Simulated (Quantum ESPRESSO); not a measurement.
## GaAs (F-43m): modes at Γ and the response to a field

Which modes does GaAs (F-43m) have at the zone centre?

Method: DFT LDA, scalar-relativistic, plane waves, GBRV ultrasoft pseudopotentials, in Quantum ESPRESSO 7.5.

### Step 1. The structure

Symmetry: F-43m, No. 216, cubic system. The conventional cell has a = 5.654 Å, b = 5.654 Å, c = 5.654 Å, α = 90.00°, β = 90.00°, γ = 90.00°. Nearest to Ga lie 4 As at 2.45 Å. Nearest to As lie 4 Ga at 2.45 Å. Farther neighbours are not listed.

### Step 2. A probe with smearing

Before anything dear is run, a loose run with smearing shows whether this is a metal and how far the cell is from rest.

The input, probe.in:

```
 &control
    calculation='scf',
    prefix='x',
    outdir='./tmp',
    pseudo_dir='./pseudo',
    tprnfor=.true.,
    tstress=.true.,
    verbosity='high',
 /
 &system
    ibrav=2,
    celldm(1)=10.68394459,
    nat=2,
    ntyp=2,
    ecutwfc=50.0,
    ecutrho=400.0,
    occupations='smearing',
    smearing='gaussian',
    degauss=0.01,
 /
 &electrons
    conv_thr=1.0d-07,
    mixing_beta=0.7,
    electron_maxstep=100,
 /
ATOMIC_SPECIES
 Ga     69.7230  Ga.upf
 As     74.9216  As.upf
ATOMIC_POSITIONS crystal
 Ga     0.000000000   0.000000000   0.000000000
 As     0.250000000   0.250000000   0.250000000
K_POINTS automatic
 6 6 6 0 0 0
```

Launch:

```sh
$ OMP_NUM_THREADS=1 mpirun -n 4 pw.x -nk 4 -in probe.in > probe.out
```

The log of the run:

```text
[banners, grids, parts of the stress and lines that vanish by symmetry left out]
Program PWSCF v.7.5
     bravais-lattice index     =            2
     lattice parameter (alat)  =      10.6839  a.u.
[...]
kinetic-energy cutoff     =      50.0000  Ry
     charge density cutoff     =     400.0000  Ry
     scf convergence threshold =      1.0E-07
[...]
Exchange-correlation= SLA  PZ   NOGX NOGC
                           (   1   1   0   0   0   0   0)
[...]
24 Sym. Ops. (no inversion) found
[...]
(     0          1          0      )
                  (     0          0          1      )
[...]
(  0.0000000  1.0000000  0.0000000 )
                  (  0.0000000  0.0000000  1.0000000 )
[...]
(     1          0         -1      )
                  (     0          0         -1      )
[...]
(  0.0000000  1.0000000  0.0000000 )
[...]
(    -1          0          1      )
                  (    -1          0          0      )
[...]
(  0.0000000  0.0000000  1.0000000 )
                  (  0.0000000 -1.0000000  0.0000000 )
[...]
number of k points=    16  Gaussian smearing, width (Ry)=  0.0100
[...]
End of self-consistent calculation
[...]
the Fermi energy is     7.1527 ev
!    total energy              =    -454.82494452 Ry
[...]
convergence has been achieved in  10 iterations
[...]
atom    1 type  1   force =    -0.00000000   -0.00000000    0.00000000
     atom    2 type  2   force =    -0.00000000   -0.00000000    0.00000000
[...]
Total force =     0.000000     Total SCF correction =     0.000000
[...]
total   stress  (Ry/bohr**3)                   (kbar)     P=      -22.49
[...]
XML data file, charge density, pseudopotentials, collected wavefunctions

   JOB DONE.
```

Wall time 5 s (4 MPI ranks of Arm Neoverse V1, shared host).

Numbers from this step:

```
volume per atom   : 22.59 Å³
pressure          : -2.249 GPa
gap on the k-mesh : 0.2854 eV
```

A gap of 0.29 eV on this mesh is too small to trust, so smearing is kept; the start stands at -2.2 GPa.

### Step 3. Relaxation

The relaxation runs at a cutoff a fifth above that of the response, since stress converges more slowly with the basis than frequencies do. Forces and stress are brought to rest with tight thresholds.

The input, relax.in:

```
 &control
    calculation='vc-relax',
    prefix='x',
    outdir='./tmp',
    pseudo_dir='./pseudo',
    tprnfor=.true.,
    tstress=.true.,
    forc_conv_thr=2.0d-05,
    etot_conv_thr=1.0d-07,
    nstep=40,
 /
 &system
    ibrav=2,
    celldm(1)=10.68394459,
    nat=2,
    ntyp=2,
    ecutwfc=60,
    ecutrho=480.0,
    occupations='smearing',
    smearing='gaussian',
    degauss=0.002,
 /
 &electrons
    conv_thr=1.0d-11,
    mixing_beta=0.7,
    electron_maxstep=100,
 /
 &ions
 /
 &cell
    press_conv_thr=0.2,
 /
ATOMIC_SPECIES
 Ga     69.7230  Ga.upf
 As     74.9216  As.upf
ATOMIC_POSITIONS crystal
 Ga     0.000000000   0.000000000   0.000000000
 As     0.250000000   0.250000000   0.250000000
K_POINTS automatic
 12 12 12 0 0 0
```

Launch:

```sh
$ OMP_NUM_THREADS=1 mpirun -n 4 pw.x -nk 4 -in relax.in > relax.out
```

The log of the run:

```text
[banners, grids, parts of the stress and lines that vanish by symmetry left out]
[banner, memory and clock lines left out]
Program PWSCF v.7.5

[...]
kinetic-energy cutoff     =      60.0000  Ry
     charge density cutoff     =     480.0000  Ry
     scf convergence threshold =      1.0E-11
[...]
energy convergence thresh.=      1.0E-07
     force convergence thresh. =      2.0E-05
     press convergence thresh. =      2.0E-01
     Exchange-correlation= SLA  PZ   NOGX NOGC
                           (   1   1   0   0   0   0   0)
[...]
24 Sym. Ops. (no inversion) found
[...]
number of k points=    72  Gaussian smearing, width (Ry)=  0.0020
[...]
End of self-consistent calculation
[...]
the Fermi energy is     7.1046 ev
!    total energy              =    -454.82749222 Ry
[...]
convergence has been achieved in  14 iterations
[...]
atom    1 type  1   force =     0.00000000    0.00000000   -0.00000000
     atom    2 type  2   force =     0.00000000    0.00000000    0.00000000
     Total force =     0.000000     Total SCF correction =     0.000000
[...]
total   stress  (Ry/bohr**3)                   (kbar)     P=      -16.38
[...]
number of bfgs steps    =   0
[...]
CELL_PARAMETERS (alat= 10.68394459)
[...]
ATOMIC_POSITIONS (crystal)
Ga              -0.0000000000        0.0000000000        0.0000000000
As               0.2500000000        0.2500000000        0.2500000000
[...]
New effective cutoffs (rho, wfc):  482.39   60.33
[...]
End of self-consistent calculation
[...]
the Fermi energy is     7.2711 ev
!    total energy              =    -454.82772457 Ry
[...]
convergence has been achieved in   6 iterations
[...]
atom    1 type  1   force =    -0.00000000    0.00000000   -0.00000000
     atom    2 type  2   force =     0.00000000    0.00000000    0.00000000
     Total force =     0.000000     Total SCF correction =     0.000000
[...]
total   stress  (Ry/bohr**3)                   (kbar)     P=      -10.75
[...]
number of bfgs steps    =   1
[...]
CELL_PARAMETERS (alat= 10.68394459)
[...]
ATOMIC_POSITIONS (crystal)
Ga              -0.0000000000       -0.0000000000        0.0000000000
As               0.2500000000        0.2500000000        0.2500000000
[...]
New effective cutoffs (rho, wfc):  486.45   60.84
[...]
End of self-consistent calculation
[...]
the Fermi energy is     7.5240 ev
!    total energy              =    -454.82788091 Ry
[...]
convergence has been achieved in   8 iterations
[...]
atom    1 type  1   force =    -0.00000000   -0.00000000   -0.00000000
     atom    2 type  2   force =     0.00000000    0.00000000    0.00000000
     Total force =     0.000000     Total SCF correction =     0.000000
[...]
total   stress  (Ry/bohr**3)                   (kbar)     P=       -1.83
[...]
number of bfgs steps    =   2
[...]
CELL_PARAMETERS (alat= 10.68394459)
[...]
ATOMIC_POSITIONS (crystal)
[...]
New effective cutoffs (rho, wfc):  487.28   60.94
[...]
End of self-consistent calculation
[...]
the Fermi energy is     7.5757 ev
!    total energy              =    -454.82788554 Ry
[...]
convergence has been achieved in   7 iterations
[...]
atom    1 type  1   force =    -0.00000000   -0.00000000   -0.00000000
     atom    2 type  2   force =     0.00000000    0.00000000    0.00000000
     Total force =     0.000000     Total SCF correction =     0.000000
[...]
total   stress  (Ry/bohr**3)                   (kbar)     P=        0.05
[...]
number of bfgs steps    =   3
[...]
small trust_radius: resetting bfgs history
[...]
CELL_PARAMETERS (alat= 10.68394459)
[...]
ATOMIC_POSITIONS (crystal)
[...]
New effective cutoffs (rho, wfc):  487.27   60.94
[...]
End of self-consistent calculation
[...]
the Fermi energy is     7.5752 ev
!    total energy              =    -454.82788554 Ry
[...]
convergence has been achieved in   4 iterations
[...]
atom    1 type  1   force =     0.00000000    0.00000000   -0.00000000
     atom    2 type  2   force =    -0.00000000   -0.00000000   -0.00000000
     Total force =     0.000000     Total SCF correction =     0.000000
[...]
total   stress  (Ry/bohr**3)                   (kbar)     P=        0.03
[...]
bfgs converged in   5 scf cycles and   4 bfgs steps
[...]
End of BFGS Geometry Optimization
     Final enthalpy           =    -454.8278855412 Ry
     File ./tmp/x.bfgs deleted, as requested
[...]
CELL_PARAMETERS (alat= 10.68394459)
[...]
ATOMIC_POSITIONS (crystal)
Ga               0.0000000000       -0.0000000000        0.0000000000
As               0.2500000000        0.2500000000        0.2500000000
[...]
Final scf calculation at the relaxed structure.
[...]
kinetic-energy cutoff     =      60.0000  Ry
     charge density cutoff     =     480.0000  Ry
     scf convergence threshold =      1.0E-13
[...]
press convergence thresh. =      2.0E-01
     Exchange-correlation= SLA  PZ   NOGX NOGC
                           (   1   1   0   0   0   0   0)
[...]
24 Sym. Ops. (no inversion) found
[...]
number of k points=    72  Gaussian smearing, width (Ry)=  0.0020
[...]
End of self-consistent calculation
[...]
the Fermi energy is     7.5753 ev
!    total energy              =    -454.82782496 Ry
[...]
convergence has been achieved in  16 iterations
[...]
atom    1 type  1   force =     0.00000000    0.00000000    0.00000000
     atom    2 type  2   force =     0.00000000    0.00000000    0.00000000
     Total force =     0.000000     Total SCF correction =     0.000000
[...]
total   stress  (Ry/bohr**3)                   (kbar)     P=        0.22
[...]
XML data file, charge density, pseudopotentials, collected wavefunctions
```

The job ended after 97 s (4 MPI ranks; 6.5 min of CPU time).

Step by step:

| step | energy less that of the first step (eV) | largest force (eV/Å) | pressure (GPa) | volume (Å³) |
| --- | --- | --- | --- | --- |
| 1 | 0.0000 | 0.0000 | -1.64 | 45.18 |
| 2 | -0.0032 | 0.0000 | -1.07 | 44.80 |
| 3 | -0.0053 | 0.0000 | -0.18 | 44.24 |
| 4 | -0.0054 | 0.0000 | 0.01 | 44.13 |
| 5 | -0.0054 | 0.0000 | 0.00 | 44.13 |
| 6 | -0.0045 | 0.0000 | 0.02 | 44.13 |

| conventional cell, symmetrised | before | after | change |
| --- | --- | --- | --- |
| a (Å) | 5.654 | 5.610 | -0.8 % |
| b (Å) | 5.654 | 5.610 | -0.8 % |
| c (Å) | 5.654 | 5.610 | -0.8 % |
| volume (Å³/atom) | 22.59 | 22.07 | -2.3 % |

Final coordinates:

```xyz
2
Lattice="-2.8048 0.0000 2.8048 0.0000 2.8048 2.8048 -2.8048 2.8048 0.0000" Properties=species:S:1:pos:R:3 pbc="T T T"
Ga    0.0000    0.0000    0.0000
As   -1.4024    1.4024    1.4024
```

The last row of the table of steps is pw.x's closing run on a basis chosen anew for the final cell, so its energy can jump.

Read from the output:

| Quantity | Value |
| --- | --- |
| volume per atom | 22.07 Å³ |
| pressure | 0.02200 GPa |
| gap on the k-mesh | 0.4665 eV |

The volume changes by -2.3 % from the cell with which this run began.

### Step 4. Ground state

The response is built on this ground state, so it is converged far tighter than an energy would need. Smearing stays on, as the first look found no gap above 0.3 eV.

The input, scf.in:

```
 &control
    calculation='scf',
    prefix='x',
    outdir='./tmp',
    pseudo_dir='./pseudo',
    tprnfor=.true.,
    tstress=.true.,
 /
 &system
    ibrav=2,
    celldm(1)=10.60064194,
    nat=2,
    ntyp=2,
    ecutwfc=50.0,
    ecutrho=400.0,
    occupations='smearing',
    smearing='gaussian',
    degauss=0.002,
 /
 &electrons
    conv_thr=1.0d-12,
    mixing_beta=0.7,
    electron_maxstep=100,
 /
ATOMIC_SPECIES
 Ga     69.7230  Ga.upf
 As     74.9216  As.upf
ATOMIC_POSITIONS crystal
 Ga     0.000000000   0.000000000   0.000000000
 As     0.250000000   0.250000000   0.250000000
K_POINTS automatic
 10 10 10 0 0 0
```

Launch:

```sh
$ OMP_NUM_THREADS=1 mpirun -n 4 pw.x -nk 4 -in scf.in > scf.out
```

The log of the run:

```text
[banners, grids, parts of the stress and lines that vanish by symmetry left out]
[banner, memory and clock lines left out]
Program PWSCF v.7.5

[...]
kinetic-energy cutoff     =      50.0000  Ry
     charge density cutoff     =     400.0000  Ry
     scf convergence threshold =      1.0E-12
[...]
Exchange-correlation= SLA  PZ   NOGX NOGC
                           (   1   1   0   0   0   0   0)
[...]
24 Sym. Ops. (no inversion) found
[...]
number of k points=    47  Gaussian smearing, width (Ry)=  0.0020
[...]
End of self-consistent calculation
[...]
the Fermi energy is     7.5761 ev
!    total energy              =    -454.82724612 Ry
[...]
convergence has been achieved in  15 iterations
[...]
atom    1 type  1   force =     0.00000000    0.00000000    0.00000000
     atom    2 type  2   force =     0.00000000    0.00000000    0.00000000
     Total force =     0.000000     Total SCF correction =     0.000000
[...]
total   stress  (Ry/bohr**3)                   (kbar)     P=       -0.31
[...]
XML data file, charge density, pseudopotentials, collected wavefunctions
```

Run time: 13 s. Hardware: 4 MPI ranks.

Read from the output:

```yaml
pressure: -0.031 GPa
gap_on_the_k_mesh: 0.4663 eV
```

The cell stands at -0.031 GPa, close enough for phonons.

### Step 5. Self-consistent run for the response

The smeared run left no partial occupations, so the cell has a gap; with fixed occupations the field response becomes possible.

Changes to scf.in since step 4:

```diff
@@ -15,5 +15,4 @@
     ecutrho=400.0,
-    occupations='smearing',
-    smearing='gaussian',
-    degauss=0.002,
+    occupations='fixed',
+    nbnd=14,
  /
```

The log of the run:

```text
[banners, grids, parts of the stress and lines that vanish by symmetry left out]
[banner, memory and clock lines left out]
Program PWSCF v.7.5

[...]
kinetic-energy cutoff     =      50.0000  Ry
     charge density cutoff     =     400.0000  Ry
     scf convergence threshold =      1.0E-12
[...]
Exchange-correlation= SLA  PZ   NOGX NOGC
                           (   1   1   0   0   0   0   0)
[...]
24 Sym. Ops. (no inversion) found
[...]
number of k points=    47
[...]
End of self-consistent calculation
[...]
highest occupied, lowest unoccupied level (ev):     7.2743    7.7406
!    total energy              =    -454.82724612 Ry
[...]
convergence has been achieved in  16 iterations
[...]
atom    1 type  1   force =     0.00000000    0.00000000    0.00000000
     atom    2 type  2   force =     0.00000000    0.00000000    0.00000000
     Total force =     0.000000     Total SCF correction =     0.000000
[...]
total   stress  (Ry/bohr**3)                   (kbar)     P=       -0.32
[...]
XML data file, charge density, pseudopotentials, collected wavefunctions
```

Wall time 13 s (4 MPI ranks); 52 s of CPU time.

Read from the output:

* pressure: -0.032 GPa

[end of part 1 of 2]

[Host names and launcher messages were left out of these logs when they were recorded.]

[Logs are printed without paths, hosts, clocks, repeated set-up lines and the standing remarks that a program may print on its own settings, such as how far it seeks lower states.]

[Hosts, paths, dates, database ids (printed as entryN), source tags and the programs' standing remarks are cut or masked in the printed files.]
